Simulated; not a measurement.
Consider ZrO2 (P2_1/c).

```
Zr O
1.0
     5.14620    0.00000    0.00000
     0.00000    5.20820    0.00000
    -0.85434    0.00000    5.24639
Zr O
4 8
Direct
  0.27540 0.03950 0.20830
  0.72460 0.53950 0.29170
  0.72460 0.96050 0.79170
  0.27540 0.46050 0.70830
  0.07000 0.33170 0.34470
  0.93000 0.83170 0.15530
  0.93000 0.66830 0.65530
  0.07000 0.16830 0.84470
  0.44960 0.75690 0.47920
  0.55040 0.25690 0.02080
  0.55040 0.24310 0.52080
  0.44960 0.74310 0.97920
```

The cell and positions come from the Crystallography Open Database and are kept as given unless a step says otherwise.

Gaps computed with an electronic-structure code without a self-energy: LDA 3.59 eV, PBE 3.71 eV, PBE+SOC 3.71 eV, HSE06 5.26 eV, PBE0 6.02 eV and DDH-PBE0 5.46 eV.

**Question.** What gap should G0W0 on PBE give (4×4×4 mesh, 771 empty bands, screening to 180 eV, PAW set soft_1 files)?

About 5.20 eV: on its mesh the run moves the gap from 3.71 eV by +1.49 eV. Among the scalar-relativistic levels given, HSE06 is nearest (+0.06 eV). Bands and cutoff are finite, so the gap is not at the basis limit. The miss can reach some tenths of an eV and take either sign; the mesh is an error of its own. The many-body steps are scalar-relativistic: spin-orbit coupling is not in them.

Measured cost of this study's runs, whether or not they are used above (ZrO2, 12 atoms), all on 1 × NVIDIA H100 80GB HBM3 (shared by up to 6 runs) with 3 threads of AMD EPYC 7R13 (Zen 3), shared host:

| run | level | k-mesh | cutoff | empty bands | screening cutoff | frequencies | runs | wall time |
| --- | --- | --- | --- | --- | --- | --- | --- | --- |
| SCF and bands | PBE | 4×4×4 | 420 eV | – | – | – | 1 | 14 s |
| G0W0 | PBE | 2×2×2 to 4×4×4 | 420 eV to 930 eV | 126 to 771 | 54 eV to 180 eV | contour deformation; plasmon pole | 7 | 15 s to 3 min each |
| SCF and bands | HSE06 | 4×4×4 | 420 eV | – | – | – | 1 | 56 s |
| SCF and bands | PBE, spin-orbit | 4×4×4 | 420 eV | – | – | – | 1 | 16 s |
| G0W0 | HSE06 | 4×4×4 | 420 eV | 358 | 108 eV | contour deformation | 1 | 3.2 min |
| SCF and optical response | PBE | 4×4×4 | 420 eV | – | – | – | 1 | 55 s |
| dielectric response | PBE | 4×4×4 | 420 eV | – | – | – | 1 | 43 s |
| G0W0 (altered settings) | PBE | 2×2×2 | 420 eV | 319 | 100 eV | contour deformation | 1 | 9.3 s |
| SCF and bands | PBE0 | 4×4×4 | 420 eV | – | – | – | 1 | 50 s |
| SCF and bands | LDA | 4×4×4 | 420 eV | – | – | – | 1 | 8.5 s |
| G0W0 | PBE0 | 4×4×4 | 420 eV | 358 | 108 eV | contour deformation | 1 | 2.5 min |
| SCF and bands | dielectric-dependent PBE0 | 4×4×4 | 420 eV | – | – | – | 1 | 69 s |

[Paths, hosts, dates, memory and timing lines, banners, echoed tables and standing remarks are left out of the program output.]

[Logs are printed without paths, hosts, clocks, repeated set-up lines and the standing remarks that a program may print on its own settings, such as how far it seeks lower states.]

[Runs of the session that timed out or met a known fault of the program may be left out.]

[Cells called generated may have been cut or substituted from an entry of the Crystallography Open Database or the Materials Project.]

[Hosts, paths, dates, database ids (printed as entryN), source tags and the programs' standing remarks are cut or masked in the printed files.]
